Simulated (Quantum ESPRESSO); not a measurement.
**MnSe: orders under volume**

How does volume change the magnetic state of MnSe?

Method: PBE with U = 4 eV on Mn d (ortho-atomic projectors); plane waves with GBRV 1.5 PBE potentials, no spin-orbit coupling, in Quantum ESPRESSO 7.5.

The database entry behind the starting cell differs from later determinations by our own check (about 0.4 % short), so it need not match the best structure at ambient conditions.

## (1) Set-up

Symmetry: Fm-3m, No. 225, cubic system. The conventional cell has a = 5.440 Å, b = 5.440 Å, c = 5.440 Å, α = 90.00°, β = 90.00°, γ = 90.00°. Nearest to Mn lie 6 Se at 2.72 Å. Se has 6 Mn at 2.72 Å nearest. Farther neighbours and most contacts between anions are not listed.

The cell comes from the Crystallography Open Database.

## (2) Volume 0.92, ferro +

All lengths scale alike; the factor is that of the volume. Atoms keep their fractional places. Seeded atoms are those given a starting moment.

Contents of pw.in:

```
&CONTROL
  calculation = 'scf'
  prefix = 'pwscf'
  outdir = './tmp'
  pseudo_dir = './pseudo'
  disk_io = 'nowf'
  tprnfor = .true.
  tstress = .true.
/
&SYSTEM
  ibrav = 0
  celldm(1) = 8
  nat = 2
  ntyp = 2
  ecutwfc = 40
  ecutrho = 280
  nbnd = 19
  occupations = 'smearing'
  smearing = 'fd'
  degauss = 0.00367493
  nspin = 2
  starting_magnetization(1) = 0.3
  starting_magnetization(2) = 0
/
&ELECTRONS
  conv_thr = 4d-09
  electron_maxstep = 150
  mixing_beta = 0.3
/
ATOMIC_SPECIES
Mn     54.9380 mn_pbe_v1.5.uspp.F.UPF
Se     78.9710 se_pbe_v1.uspp.F.UPF
CELL_PARAMETERS alat
   0.0000000000000    0.6248950145656    0.6248950145656
   0.6248950145656    0.0000000000000    0.6248950145656
   0.6248950145656    0.6248950145656    0.0000000000000
ATOMIC_POSITIONS crystal
Mn      0.0000000000    0.0000000000    0.0000000000
Se      0.5000000000    0.5000000000    0.5000000000
K_POINTS automatic
8 8 8 0 0 0
HUBBARD {ortho-atomic}
U Mn-3d 4.0000
```

The run is started by

```sh
$ OMP_NUM_THREADS=1 mpirun -n 2 pw.x -nk 2 -in pw.in > pw.out
```

Output:

```text
Program PWSCF v.7.5 starts

     Message from routine setup:
     using ibrav=0 with symmetry is DISCOURAGED, use correct ibrav instead

     K-points division:     npool     =       2
     Subspace diagonalization in iterative solution of the eigenvalue problem:

     bravais-lattice index     =            0
     lattice parameter (alat)  =       8.0000  a.u.
     unit-cell volume          =     249.8740 (a.u.)^3
     number of atoms/cell      =            2
     number of atomic types    =            2
     number of electrons       =        21.00
     number of Kohn-Sham states=           19
     kinetic-energy cutoff     =      40.0000  Ry
     charge density cutoff     =     280.0000  Ry
     scf convergence threshold =      4.0E-09
     mixing beta               =       0.3000
     number of iterations used =            8  plain     mixing
     Exchange-correlation= SLA  PW   PBE  PBE
                           (   1   4   3   4   0   0   0)
     Hubbard projectors: ortho-atomic
     Hubbard parameters of DFT+U (Dudarev formulation) in eV:
     U(Mn-3d) =  4.0000

     Internal variables: lda_plus_u =T, lda_plus_u_kind = 0

     Internal variables: orbital_resolved =F, hub_pot_fix =F, apply_U = F

     celldm(1)=   8.000000  celldm(2)=   0.000000  celldm(3)=   0.000000
     celldm(4)=   0.000000  celldm(5)=   0.000000  celldm(6)=   0.000000

     crystal axes: (cart. coord. in units of alat)
               a(1) = (   0.000000   0.624895   0.624895 )
               a(2) = (   0.624895   0.000000   0.624895 )
               a(3) = (   0.624895   0.624895   0.000000 )

     reciprocal axes: (cart. coord. in units 2 pi/alat)
               b(1) = ( -0.800134  0.800134  0.800134 )
               b(2) = (  0.800134 -0.800134  0.800134 )
               b(3) = (  0.800134  0.800134 -0.800134 )

     PseudoPot. # 1 for Mn read from file:
     mn_pbe_v1.5.uspp.F.UPF
     Pseudo is Ultrasoft + core correction, Zval = 15.0

     PseudoPot. # 2 for Se read from file:
     se_pbe_v1.uspp.F.UPF
     Pseudo is Ultrasoft + core correction, Zval =  6.0

     atomic species   valence    mass     pseudopotential
     Mn               15.00    54.93800     Mn( 1.00)
     Se                6.00    78.97100     Se( 1.00)

     Starting magnetic structure
     atomic species   magnetization
     Mn              0.300
     Se              0.000

     48 Sym. Ops., with inversion, found

   Cartesian axes

     site n.     atom                  positions (alat units)
         1        Mn     tau(   1) = (   0.0000000   0.0000000   0.0000000  )
         2        Se     tau(   2) = (   0.6248950   0.6248950   0.6248950  )

     number of k points=    29  Fermi-Dirac smearing, width (Ry)=  0.0037
                       cart. coord. in units 2pi/alat
        k(    1) = (   0.0000000   0.0000000   0.0000000), wk =   0.0019531
        k(    2) = (   0.1000168   0.1000168  -0.1000168), wk =   0.0156250
        k(    3) = (   0.2000336   0.2000336  -0.2000336), wk =   0.0156250
        k(    4) = (   0.3000504   0.3000504  -0.3000504), wk =   0.0156250
        k(    5) = (  -0.4000672  -0.4000672   0.4000672), wk =   0.0078125
        [... 24 further k-points ...]

     Dense  grid:    19795 G-vectors     FFT dimensions: (  40,  40,  40)

     Smooth grid:     8609 G-vectors     FFT dimensions: (  30,  30,  30)

     Check: negative core charge=   -0.000029
     Generating pointlists ...
     new r_m :   0.2578 (alat units)  2.0622 (a.u.) for type    1
     new r_m :   0.2578 (alat units)  2.0622 (a.u.) for type    2

     Initial potential from superposition of free atoms

     starting charge      20.4998, renormalised to      21.0000

     STARTING HUBBARD OCCUPATIONS:

     =================== HUBBARD OCCUPATIONS ===================
     ------------------------ ATOM    1 ------------------------
     Tr[ns(  1)] (up, down, total) =   5.00000  0.00000  5.00000
     Atomic magnetic moment for atom   1 =   5.00000
     [... lines left out ...]
     Number of occupied Hubbard levels =    5.0000

     Atomic wfc used for Hubbard projectors are orthogonalized

     Starting wfcs are   17 randomized atomic wfcs +    2 random wfcs

     Self-consistent Calculation

     iteration #  1     ecut=    40.00 Ry     beta= 0.30
     Davidson diagonalization with overlap
     ethr =  1.00E-02,  avg # of iterations =  5.3

     =================== HUBBARD OCCUPATIONS ===================
     ------------------------ ATOM    1 ------------------------
     Tr[ns(  1)] (up, down, total) =   4.86283  0.16104  5.02387
     Atomic magnetic moment for atom   1 =   4.70179
     [... lines left out ...]
     Number of occupied Hubbard levels =    5.0239

     total energy              =    -254.71036300 Ry
     estimated scf accuracy    <       0.45190700 Ry

     total magnetization       =     5.00 Bohr mag/cell
     absolute magnetization    =     5.00 Bohr mag/cell

     iteration #  2     ecut=    40.00 Ry     beta= 0.30
     Davidson diagonalization with overlap
     ethr =  2.15E-03,  avg # of iterations =  1.7

     total energy              =    -254.78714566 Ry
     estimated scf accuracy    <       0.02120453 Ry

     total magnetization       =     5.00 Bohr mag/cell
     absolute magnetization    =     5.00 Bohr mag/cell

     [... further iterations left out ...]

     iteration # 10     ecut=    40.00 Ry     beta= 0.30
     Davidson diagonalization with overlap
     ethr =  3.45E-09,  avg # of iterations =  2.0

     negative rho (up, down):  0.000E+00 4.899E-04

     total energy              =    -254.79568676 Ry
     estimated scf accuracy    <       0.00000005 Ry

     total magnetization       =     5.00 Bohr mag/cell
     absolute magnetization    =     5.00 Bohr mag/cell

     iteration # 11     ecut=    40.00 Ry     beta= 0.30
     Davidson diagonalization with overlap
     ethr =  2.54E-10,  avg # of iterations =  2.9

     negative rho (up, down):  0.000E+00 4.897E-04

     Magnetic moment per site  (integrated on atomic sphere of radius R)
     atom   1 (R=0.258)  charge= 13.2598  magn=  4.5027
     atom   2 (R=0.258)  charge=  4.2795  magn=  0.1072

     End of self-consistent calculation

     =================== HUBBARD OCCUPATIONS ===================
     ------------------------ ATOM    1 ------------------------
     Tr[ns(  1)] (up, down, total) =   4.96972  0.29825  5.26797
     Atomic magnetic moment for atom   1 =   4.67146
     [... lines left out ...]
     Number of occupied Hubbard levels =    5.2680

     [... lines left out ...]
     the Fermi energy is    11.1964 ev

!    total energy              =    -254.79568679 Ry
     estimated scf accuracy    <          1.3E-09 Ry
     smearing contrib. (-TS)   =      -0.00005401 Ry
     internal energy E=F+TS    =    -254.79563277 Ry

     The total energy is F=E-TS. E is the sum of the following terms:
     one-electron contribution =    -134.02885406 Ry
     hartree contribution      =      75.11137172 Ry
     xc contribution           =     -56.61886099 Ry
     ewald contribution        =    -139.30349180 Ry
     Hubbard energy            =       0.04420236 Ry

     total magnetization       =     5.00 Bohr mag/cell
     absolute magnetization    =     5.00 Bohr mag/cell

     convergence has been achieved in  11 iterations

     negative rho (up, down):  0.000E+00 4.897E-04

     Forces acting on atoms (cartesian axes, Ry/au):

     atom    1 type  1   force =     0.00000000    0.00000000    0.00000000
     atom    2 type  2   force =     0.00000000    0.00000000    0.00000000

     Total force =     0.000000     Total SCF correction =     0.000000

     Computing stress (Cartesian axis) and pressure

     negative rho (up, down):  0.000E+00 4.897E-04
          total   stress  (Ry/bohr**3)                   (kbar)     P=      134.39
   0.00091354  -0.00000000  -0.00000000          134.39       -0.00       -0.00
  -0.00000000   0.00091354   0.00000000           -0.00      134.39        0.00
  -0.00000000  -0.00000000   0.00091354           -0.00       -0.00      134.39

=------------------------------------------------------------------------------=
   JOB DONE.
=------------------------------------------------------------------------------=
```

Run time: 9.1 s. Hardware: 2 MPI ranks of Intel Xeon 6975P-C (Granite Rapids), shared host; peak memory 0.23 GiB.

Spin moment in the atom's sphere by atom:

```
atom  spin moment in the atom's sphere (μB)
 Mn1                                   4.50
 Se2                                   0.11
```

Numbers from this step:

```yaml
smearing_term_ts: 7.35e-4 eV
pressure: 13.44 GPa
magnetization: 5 μB
absolute_magnetization: 5 μB
final_state: ferromagnetic
```

## (3) Volume 0.92, antiferro q=(0,1/2,1/2) +-

The wavevector q is in fractions of the reciprocal vectors of the crystal's primitive cell, as the cells of these inputs are built from it; moments change sign between cells as cos(2π q·R).

Contents of pw.in:

```
&CONTROL
  calculation = 'scf'
  prefix = 'pwscf'
  outdir = './tmp'
  pseudo_dir = './pseudo'
  disk_io = 'nowf'
  tprnfor = .true.
  tstress = .true.
/
&SYSTEM
  ibrav = 0
  celldm(1) = 8
  nat = 4
  ntyp = 3
  ecutwfc = 40
  ecutrho = 280
  nbnd = 30
  occupations = 'smearing'
  smearing = 'fd'
  degauss = 0.00367493
  nspin = 2
  starting_magnetization(1) = 0.3
  starting_magnetization(2) = -0.3
  starting_magnetization(3) = 0
/
&ELECTRONS
  conv_thr = 8d-09
  electron_maxstep = 150
  mixing_beta = 0.3
/
ATOMIC_SPECIES
Mn1    54.9380 mn_pbe_v1.5.uspp.F.UPF
Mn2    54.9380 mn_pbe_v1.5.uspp.F.UPF
Se     78.9710 se_pbe_v1.uspp.F.UPF
CELL_PARAMETERS alat
   0.0000000000000    0.6248950145656    0.6248950145656
   1.2497900291288    0.0000000000000    1.2497900291288
   1.2497900291288    0.6248950145656    0.6248950145656
ATOMIC_POSITIONS crystal
Mn1     0.0000000000    0.0000000000    0.0000000000
Mn2     0.0000000000    0.5000000000    0.0000000000
Se      0.5000000000    0.0000000000    0.5000000000
Se      0.5000000000    0.5000000000    0.5000000000
K_POINTS automatic
8 4 8 0 0 0
HUBBARD {ortho-atomic}
U Mn1-3d 4.0000
U Mn2-3d 4.0000
```

Output:

```text
     [... lines left out ...]
Program PWSCF v.7.5 starts
     [... lines left out ...]
     number of atoms/cell      =            4
     [... lines left out ...]
     number of electrons       =        42.00
     number of Kohn-Sham states=           30
     kinetic-energy cutoff     =      40.0000  Ry
     charge density cutoff     =     280.0000  Ry
     scf convergence threshold =      8.0E-09
     [... lines left out ...]
     16 Sym. Ops., with inversion, found
     [... lines left out ...]
     number of k points=    39  Fermi-Dirac smearing, width (Ry)=  0.0037
     [... lines left out ...]
     iteration # 12     ecut=    40.00 Ry     beta= 0.30
     [... lines left out ...]
     Magnetic moment per site  (integrated on atomic sphere of radius R)
     atom   1 (R=0.258)  charge= 13.2609  magn=  4.4655
     atom   2 (R=0.258)  charge= 13.2608  magn= -4.4655
     atom   3 (R=0.258)  charge=  4.2760  magn= -0.0324
     atom   4 (R=0.258)  charge=  4.2761  magn=  0.0324
     [... lines left out ...]
     Tr[ns(  1)] (up, down, total) =   4.96548  0.31326  5.27873
     [... lines left out ...]
     Tr[ns(  2)] (up, down, total) =   0.31326  4.96548  5.27873
     [... lines left out ...]
     the Fermi energy is    11.1362 ev
!    total energy              =    -509.59518947 Ry
     estimated scf accuracy    <          2.2E-09 Ry
     smearing contrib. (-TS)   =      -0.00006227 Ry
     [... lines left out ...]
     total magnetization       =     0.00 Bohr mag/cell
     absolute magnetization    =     9.65 Bohr mag/cell
     convergence has been achieved in  12 iterations
     [... lines left out ...]
     Total force =     0.000000     Total SCF correction =     0.000000
     [... lines left out ...]
          total   stress  (Ry/bohr**3)                   (kbar)     P=      126.23
     [... lines left out ...]
```

Elapsed: 59 s, on 2 MPI ranks; peak memory 0.42 GiB; 2 min of CPU time.

Spin moment in the atom's sphere by atom:

```
atom  spin moment in the atom's sphere (μB)
 Mn1                                   4.47
 Mn2                                  -4.47
 Se3                                  -0.03
 Se4                                   0.03
```

This step gave:

- smearing term TS: 8.47e-4 eV
- pressure: 12.62 GPa
- magnetization: 0 μB
- absolute magnetization: 9.654 μB
- final state: antiferromagnetic

## (4) Volume 0.92, no spin polarisation

Contents of pw.in:

```
&CONTROL
  calculation = 'scf'
  prefix = 'pwscf'
  outdir = './tmp'
  pseudo_dir = './pseudo'
  disk_io = 'nowf'
  tprnfor = .true.
  tstress = .true.
/
&SYSTEM
  ibrav = 0
  celldm(1) = 8
  nat = 2
  ntyp = 2
  ecutwfc = 40
  ecutrho = 280
  nbnd = 17
  occupations = 'smearing'
  smearing = 'fd'
  degauss = 0.00367493
/
&ELECTRONS
  conv_thr = 4d-09
  electron_maxstep = 150
  mixing_beta = 0.3
/
ATOMIC_SPECIES
Mn     54.9380 mn_pbe_v1.5.uspp.F.UPF
Se     78.9710 se_pbe_v1.uspp.F.UPF
CELL_PARAMETERS alat
   0.0000000000000    0.6248950145656    0.6248950145656
   0.6248950145656    0.0000000000000    0.6248950145656
   0.6248950145656    0.6248950145656    0.0000000000000
ATOMIC_POSITIONS crystal
Mn      0.0000000000    0.0000000000    0.0000000000
Se      0.5000000000    0.5000000000    0.5000000000
K_POINTS automatic
8 8 8 0 0 0
HUBBARD {ortho-atomic}
U Mn-3d 4.0000
```

Output:

```text
     [... lines left out ...]
Program PWSCF v.7.5 starts
     [... lines left out ...]
     number of atoms/cell      =            2
     [... lines left out ...]
     number of electrons       =        21.00
     number of Kohn-Sham states=           17
     kinetic-energy cutoff     =      40.0000  Ry
     charge density cutoff     =     280.0000  Ry
     scf convergence threshold =      4.0E-09
     [... lines left out ...]
     48 Sym. Ops., with inversion, found
     [... lines left out ...]
     number of k points=    29  Fermi-Dirac smearing, width (Ry)=  0.0037
     [... lines left out ...]
     iteration # 15     ecut=    40.00 Ry     beta= 0.30
     [... lines left out ...]
     Tr[ns(  1)] =   5.81164
     [... lines left out ...]
     the Fermi energy is     9.1881 ev
!    total energy              =    -254.48087642 Ry
     estimated scf accuracy    <          4.0E-10 Ry
     smearing contrib. (-TS)   =      -0.00352370 Ry
     [... lines left out ...]
     convergence has been achieved in  15 iterations
     [... lines left out ...]
     Total force =     0.000000     Total SCF correction =     0.000000
     [... lines left out ...]
          total   stress  (Ry/bohr**3)                   (kbar)     P=      -73.77
     [... lines left out ...]
```

The job ended after 6.1 s (2 MPI ranks; peak memory 0.21 GiB).

This step gave:

| Item | Value |
| --- | --- |
| smearing term TS | 0.04794 eV |
| pressure | -7.377 GPa |
| final state | non-magnetic (no spin polarisation) |

## (5) Volume 1.08, ferro +

pw.in: that of step 4 with these lines changed.

```diff
@@ -16,3 +16,3 @@
   ecutrho = 280
-  nbnd = 17
+  nbnd = 19
   occupations = 'smearing'
@@ -20,2 +20,5 @@
   degauss = 0.00367493
+  nspin = 2
+  starting_magnetization(1) = 0.3
+  starting_magnetization(2) = 0
 /
@@ -30,5 +33,5 @@
 CELL_PARAMETERS alat
-   0.0000000000000    0.6248950145656    0.6248950145656
-   0.6248950145656    0.0000000000000    0.6248950145656
-   0.6248950145656    0.6248950145656    0.0000000000000
+   0.0000000000000    0.6592027886599    0.6592027886599
+   0.6592027886599    0.0000000000000    0.6592027886599
+   0.6592027886599    0.6592027886599    0.0000000000000
 ATOMIC_POSITIONS crystal
```

Output:

```text
     [... lines left out ...]
Program PWSCF v.7.5 starts
     [... lines left out ...]
     number of atoms/cell      =            2
     [... lines left out ...]
     number of electrons       =        21.00
     number of Kohn-Sham states=           19
     kinetic-energy cutoff     =      40.0000  Ry
     charge density cutoff     =     280.0000  Ry
     scf convergence threshold =      4.0E-09
     [... lines left out ...]
     48 Sym. Ops., with inversion, found
     [... lines left out ...]
     number of k points=    29  Fermi-Dirac smearing, width (Ry)=  0.0037
     [... lines left out ...]
     iteration # 12     ecut=    40.00 Ry     beta= 0.30
     [... lines left out ...]
     Magnetic moment per site  (integrated on atomic sphere of radius R)
     atom   1 (R=0.272)  charge= 13.3299  magn=  4.6276
     atom   2 (R=0.272)  charge=  4.5434  magn=  0.0606
     [... lines left out ...]
     Tr[ns(  1)] (up, down, total) =   4.98028  0.23207  5.21235
     [... lines left out ...]
     the Fermi energy is     8.5697 ev
!    total energy              =    -254.81219401 Ry
     estimated scf accuracy    <          7.8E-10 Ry
     smearing contrib. (-TS)   =      -0.00004459 Ry
     [... lines left out ...]
     total magnetization       =     5.00 Bohr mag/cell
     absolute magnetization    =     5.00 Bohr mag/cell
     convergence has been achieved in  12 iterations
     [... lines left out ...]
     Total force =     0.000000     Total SCF correction =     0.000000
     [... lines left out ...]
          total   stress  (Ry/bohr**3)                   (kbar)     P=       -6.04
     [... lines left out ...]
```

The job ended after 11 s (2 MPI ranks; peak memory 0.25 GiB).

Numbers from this step:

```yaml
smearing_term_ts: 6.07e-4 eV
pressure: -0.6043 GPa
magnetization: 5 μB
absolute_magnetization: 5 μB
final_state: ferromagnetic
largest_moment: 4.628 μB
```

[end of part 1 of 2]

[Logs and program files are shortened in this print: banners, set-up blocks, solver, clock and traceback lines can be left out without a mark of their own.]

[Logs are printed without paths, hosts, clocks, repeated set-up lines and the standing remarks that a program may print on its own settings, such as how far it seeks lower states.]

[Hosts, paths, dates, database ids (printed as entryN), source tags and the programs' standing remarks are cut or masked in the printed files.]

[Where a cell is said to come from a database of computed structures, the database is the Materials Project.]
